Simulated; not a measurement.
# SiBi2O5 (Cmc2_1): H_O, q = −1, part 2 of 2

How does the lattice of SiBi2O5 (Cmc2_1) respond to H_O at charge −1, and which states lie at the filling edge? The model is a cell of 64 host atoms with 1 O taken out and 1 H put in.

Plane-wave PAW DFT, PBEsol; relaxation and single points of a defect supercell at fixed charge in a uniform background.

So far: Set-up; Geometry, PBEsol.

## 3. Levels and charges at this geometry

Level of this step: plane-wave PAW DFT, PBEsol; single point of a charged defect supercell on the structure relaxed with PBEsol.

This run also reports how far each state near the gap is spread.

Input file qm1.point/input.yaml:

```yaml
crystal:
  checkpoint: "../qm1.relax.run"
  host: checkpoint
total_charge: -1
basis:
  ecutwfc: 420
  xc_grid: 2
hamiltonian:
  xc: pbesol
kpoints:
  mp_grid: { grid: [1, 1, 1], shift: [0.25, 0.25, 0.25] }
scf:
  occupations: { method: fixed }
  max_iter: 100
output:
  forces: true
  eigenvalues: true
  charged_corrections:
    epsilon: [4.57, 5.22, 5.26]
    static_epsilon: [17.71, 36.94, 38.67]
    defect_position: [0.492498, 0.619727, 0.500303]
  eigenstates: { localisation: true }
  populations: true
  band_densities: [{ bands: [v1, v1] }, { bands: [c1, c1] }]
  write_density: true
  write_potential: true
  volumetric_format: npy
checkpoint:
  read: "../qm1.relax.run"
  write: "../qm1.point.run"
  compress: false
  write_wavefunctions: false
  write_every: 100000
```

Run with:

```
$ dft run input.yaml --threads 4 --pin off --max-ram 6594MiB --backend cpu --events-out ev --progress --plain --runs-dir out
```

Numbers of over 12 decimals in the logs are rounded to 6 here.

Log:

```text
[...]
crystal.checkpoint: the structure is that of <dir>, a `relax` run, at its step 10: its result, under pbesol at a charge of -1 e; 64 atoms read, 0 with a starting moment; crystal.structure_sha256 for this input is
[...]
Crystal: 64 atoms, lattice volume = 885.907 Å³
Basis set: ecut = 420 eV, 17341 PW (Γ), exchange–correlation on 144×150×108 points (8 copies of the dense FFT grid, shifted against one another)
Bands: 318, of which v1, the nominal top of the filled ones, is band 254 counted from 1 (253 counted from 0)
Symmetry: 1 space group operations
[...]
k-points: 1
[...]
Stability of the state it starts from, as read at its close in the unpolarized treatment: not read negative (Ritz values of 1 − χ₀K, real part plus size of imaginary part, from 1.2 to 1.7, by its mixing steps under no symmetry)
[...]
SCF iter   1: F=—  HF=-222738.418242 eV  |F-HF|=—  |Δ(HF+E_count)|=         —  Δρ=3.09e-6  dr2=6.70e-8  ethr=4.17e-11  ⟨swp⟩=3.0  Hψ=776  notcnv=0
[...]
SCF iter   2: F=-222738.418242 eV  HF=-222738.418242 eV  |F-HF|=1.08e-8  |Δ(HF+E_count)|=   1.68e-8  Δρ=1.80e-6  dr2=2.56e-8  ethr=1.32e-11  ⟨swp⟩=8.0  Hψ=1836  notcnv=0
SCF 1 converged in 2 iterations: F = -222738.418242 eV  dr2 = 2.56e-8
[...]
SCF converged after 2 iterations
Free energy (F): -222738.418242 eV
[...]
Internal energy: -222738.418242 eV  (E = F + TS)
E sigma→0 (E₀):  -222738.418242 eV
Fermi energy:    11.397418 eV
[...]
--- Forces (eV/Å), atoms counted from 1 ---
  atom   1  Si     0.00976888    -0.00454755    -0.00036173
  atom   2  Si    -0.01370703     0.00226904     0.00661796
  [... 7 atoms left out ...]
  atom  10  O      0.00246011     0.00289493     0.00297262
  [... 8 atoms left out ...]
  atom  19  Bi     0.00236930     0.00023714     0.00133440
  [... 2 atoms left out ...]
  atom  22  Bi    -0.00594080     0.00259426    -0.00806536
  atom  23  H      0.00550678    -0.00131096     0.00765516
  [... 1 atom left out ...]
  atom  25  O      0.00070661    -0.00255526    -0.00204544
  atom  26  O     -0.00235102     0.00289809     0.00325352
  [... 9 atoms left out ...]
  atom  36  Bi    -0.00632301     0.00030221    -0.01639249
  [... 16 atoms left out ...]
  atom  53  Bi     0.00307912    -0.00313728     0.00121283
  [... 3 atoms left out ...]
  atom  57  O     -0.00059168    -0.00079028    -0.00146506
  [... 5 atoms left out ...]
  atom  63  O      0.00051573     0.00234586    -0.00033438
  [... 1 atom left out ...]
  max |Σ_I F_I| component: 2.73e-5 eV/Å
[...]
F Makov-Payne    = n/a  (the rows are of the electrons' constant alone; dft place-levels tells what screens the charge)
[...]
--- Band table (eV) ---
[...]
--- Löwdin populations: 64 sites ---
  site symbol       q [e]
     0     Si      2.4220
     1     Si      2.4187
  [... 7 atoms left out ...]
     9      O      6.7759
  [... 8 atoms left out ...]
    18     Bi     13.7335
  [... 2 atoms left out ...]
    21     Bi     13.7959
    22      H      1.2096
  [... 1 atom left out ...]
    24      O      6.7718
    25      O      6.7750
  [... 9 atoms left out ...]
    35     Bi     13.6850
  [... 16 atoms left out ...]
    52     Bi     13.7221
  [... 3 atoms left out ...]
    56      O      6.7748
  [... 5 atoms left out ...]
    62      O      6.8431
  [... 1 atom left out ...]
  spilling = 0.007116 (of n_electrons = 508.000000)
--- Band densities, each state counted as filled ---
  window                                       electrons  max residual (eV)  cut levels
  bands: [v1, v1]                               2.000000            9.5e-10           0
  bands: [c1, c1]                               2.000000             3.9e-5           0
```

Run time: 6.1 s. Hardware: 4 threads of Intel Xeon 6975P-C (Granite Rapids), shared host; peak memory 1.7 GiB.

From eigenstates.tsv, first k-point; energies on the run's zero. The participation number counts the atoms that a state is spread over, of 64; bands count from 0.

```
spin  band  energy (eV)  occupation  participation  largest share on  share
both   248        8.026        2.00           39.4               O15   0.06
both   249        8.049        2.00           37.4               O63   0.05
both   250        8.115        2.00           37.5               O55   0.05
both   251        8.128        2.00           38.8                O9   0.06
both   252        8.191        2.00           40.7               O39   0.05
both   253       11.397        2.00           43.2              Bi19   0.05
both   254       11.683        0.00           18.3              Bi22   0.15
both   255       11.883        0.00           25.0              Bi36   0.12
both   256       12.174        0.00           29.1              Bi53   0.09
both   257       12.429        0.00           43.5              Bi21   0.04
both   258       12.459        0.00           43.7              Bi37   0.05
```

Under PBEsol at one point at (¼, ¼, ¼), the highest filled state is spread over 43 of 64 atoms, and the lowest empty one, 0.29 eV above it, is spread over 18 of 64 atoms.

Valence electrons by atom (Löwdin), nearest atoms first, with the excess over far atoms of the same element, which can also hold differences between inequivalent host sites (the log counts sites from 0):

```
atom  distance from the centre (Å)  electrons  excess
 H23                          0.16      1.210       -
Bi22                          2.19     13.796   0.172
Bi36                          2.34     13.685   0.061
Bi19                          2.39     13.734   0.109
Bi53                          2.55     13.722   0.098
 O57                          2.59      6.775  -0.032
 O25                          2.61      6.772  -0.035
 O10                          2.69      6.776  -0.031
```

Smooth density of the highest filled band in the ac plane at fractional y = 0.621, through the centre, with atoms of Si and H and O within 0.45 Å of it.

Values in units of 1e-2 Å⁻³, 12 rows by 16 columns, each cell a mean:
```
0.1 0.0 0.0 0.1 0.3 0.5 0.5 0.2 0.0 0.0 0.0 0.0 0.1 0.3 0.4 0.3
0.1 0.1 0.1 0.2 0.6 1.0 0.8 0.2 0.0 0.0 0.0 0.0 0.2 0.5 0.6 0.4
0.1 0.1 0.1 0.3 0.6 0.7 0.4 0.1 0.0 0.1 0.1 0.1 0.1 0.4 0.6 0.4
0.1 0.1 0.1 0.2 0.2 0.1 0.4 0.7 0.3 0.1 0.0 0.0 0.0 0.0 0.1 0.1
0.0 0.1 0.1 0.1 0.0 0.2 0.9 1.2 0.7 0.3 0.1 0.1 0.0 0.0 0.0 0.0
0.1 0.1 0.1 0.2 0.3 0.1 0.2 0.6 0.6 0.2 0.1 0.4 0.7 0.0 0.0 0.9
0.1 0.0 0.0 0.4 0.5 0.3 0.8 0.7 0.2 0.1 0.1 0.8 1.0 0.1 0.1 0.6
0.0 0.0 0.0 0.1 0.1 0.7 1.9 1.7 0.4 0.1 0.0 0.0 0.1 0.4 0.3 0.0
0.0 0.1 0.0 0.1 0.2 0.2 0.5 0.7 0.2 0.1 0.0 0.0 0.0 0.1 0.1 0.1
0.1 0.7 0.1 0.2 0.4 0.5 0.2 0.1 0.0 0.3 0.1 0.0 0.1 0.3 0.5 0.2
0.1 0.5 0.1 0.2 0.4 0.5 0.4 0.1 0.0 0.1 0.0 0.1 0.2 0.4 0.5 0.3
0.1 0.0 0.0 0.1 0.2 0.4 0.3 0.2 0.0 0.0 0.1 0.1 0.1 0.3 0.4 0.3
```
Columns run along a (10.7 Å), rows up along c (8.1 Å). Atoms in or near the plane, at fractional coordinates: Si at (0.10, 0.00), H at (0.49, 0.49), O at (0.25, 0.50), O at (0.09, 0.18), Si at (0.60, 0.00), O at (0.99, 0.50), O at (0.73, 0.50), O at (0.59, 0.18).

Smooth density of the lowest empty band in the ac plane at fractional y = 0.621, through the centre, with atoms of Si and H and O within 0.45 Å of it.

Ten steps, logarithmic in the rise over the least value, from '_' (0.00 × 1e-2 Å⁻³) to '@' (8.05 × 1e-2 Å⁻³), each cell a mean:
```
....____________..::----::::....____......__________________
______________..::------::..________________________________
____________..::--====--::________....__________....________
__________..::--======::____..____::..______....::::....____
__________::--======--....------....________..::::--::..____
________..::--====--..::==++**++==::..........::------::..__
______..::------::....==**####**++==--::......::------::..__
____..::::--::::____--++########**++==--..__..::------::..__
______::::--::..::--==++**########**++--........::--::..____
::..__..::--==--++==----==++**####**++--==##++::--::::____..
==--....::--****##++::::----==******++::**@@%%==----::..--==
--::......::++++++--==******----++++++::++@@##------::..--==
........____......::**%%%%%%**----++++--::==--..------::..::
______....____..__--##%%@@@@%%++----==--..____..------::..__
__________..::::..::++##%%%%%%++::::::::..____::::::::::..__
__________..::====--::++**##**==....::::..____..::::......__
..::::++--__--==++**++--::----::..====..______....::::::..__
::++**##**..::++**####**==::____::====..________..::::::::..
::++++**++..::==++**##**++--::....--++--________..::::::....
::--::::::__::--++++****++==::..__::==::________............
..::..______..::--==++++==--::..____......____________......
..::..________..::----==----::..____......________________..
```
Columns run along a (10.7 Å), rows up along c (8.1 Å). Atoms in or near the plane, at fractional coordinates: Si at (0.10, 0.00), H at (0.49, 0.49), O at (0.25, 0.50), O at (0.09, 0.18), Si at (0.60, 0.00), O at (0.99, 0.50), O at (0.73, 0.50), O at (0.59, 0.18).

Electrostatic potential energy in the ac plane at fractional y = 0.621, through the centre, with atoms of Si and H and O within 0.45 Å of it. With pseudopotentials it is smooth inside the atoms' cores, unlike the true potential.

Ten even steps from '0' (-35 eV) to '9' (14 eV), each cell a mean:
```
740016899999999840016899999999
863247999999999863247999999999
987789999999999987779999999999
999999999988899999999999988899
999999999877789999999999877789
999999999865679999999999865678
999999999866689999999999765678
999999999877789999999999876789
899999988988899999999989988888
269999523899998899998325999962
038998100599983489996001899940
049998301699983489996103899850
689999756888888899999657888886
999999999865678999999998865678
999999998742368999999998632368
999999998631258999999998631368
963379998754578973379998754578
930049999877789940049999887789
940059999998999950049999999999
974479999999999974479999999999
874358999999999875458999999999
840016899999999840026899999999
```
Columns run along a (10.7 Å; values clipped at the 3rd and 97th percentile), rows up along c (8.1 Å). Atoms in or near the plane, at fractional coordinates: Si at (0.10, 0.00), H at (0.49, 0.49), O at (0.25, 0.50), O at (0.09, 0.18), Si at (0.60, 0.00), O at (0.99, 0.50), O at (0.73, 0.50), O at (0.59, 0.18).

From the caveats of place-levels on the PBEsol run of this state at one point at (¼, ¼, ¼), each cut to its opening words:

- charge −1: how wide its charge is, is not read beside other atoms or cores, and a band state would take no correction
- charge −1: a band-filling correction moves a carrier to the host's band edge, which changes its energy by -0.506 eV
- charge −1: its displacements don't fall off away from the defect: farther atoms stand 0.034 Å off the host's places

## 4. Outcome

```
charge                                                                 : −1
total moment                                                           : none, the run has no spin polarisation
energy gained in the first finished relaxation of this state as set up : 3.49 eV, from the randomly displaced start
largest displacement from the ideal sites                              : 0.16 Å
neighbours of H23                                                      : Bi 2.04, Bi 2.42, Bi 2.48, Bi 2.52, O 2.56, O 2.63, O 2.64 Å
move of H23 off its site                                               : 0.16 Å
highest filled state at the first k-point                              : spread over 43 of 64 atoms
lowest empty state at the first k-point                                : 0.29 eV above it, spread over 18 of 64 atoms
```

**Reading.** At charge −1 the cell relaxes by 3.49 eV from its start (a figure that depends in part on that start) in its first finished relaxation; after the last one (PBEsol) atoms stand up to 0.16 Å from the ideal sites; at the first k-point the highest filled state is spread over 43 of 64 atoms and the lowest empty one lies 0.29 eV above it. place-levels (PBEsol) holds charge −1 at 0 μB, and puts (0/−1) at 2.83 eV (with band filling) above the valence top, with a gap of 2.71 eV. The energy fell by 3.492 eV from the randomly displaced start; against the sites as typed, H23 ends farthest off, by 0.16 Å, once the mean shift is taken out. Under PBEsol at one point at (¼, ¼, ¼), the place-levels run that reads this state adds a band-filling term of -0.51 eV, which it does where it finds carriers beyond a band edge of the host. Filled and empty levels lie under 1 eV apart, and no spin-polarised run was made, so a triplet could lie lower. What this leaves open: one k-point off the zone centre stands for the whole zone; the images are only 8.1 Å apart; PBEsol makes the gap too small and tends to spread out bound carriers; spin–orbit coupling, which can matter with heavy atoms, is left out.

[Logs are printed without paths, hosts, clocks, repeated set-up lines and the standing remarks that a program may print on its own settings, such as how far it seeks lower states.]

[Hosts, paths, dates, database ids (printed as entryN), source tags and the programs' standing remarks are cut or masked in the printed files.]

[A defect's name tells the site on which it was built; relaxed atoms can leave that site.]

[For some hosts the program warned that the k-mesh of the response run may be too coarse for force constants and the static dielectric constant; such warnings are not shown here.]
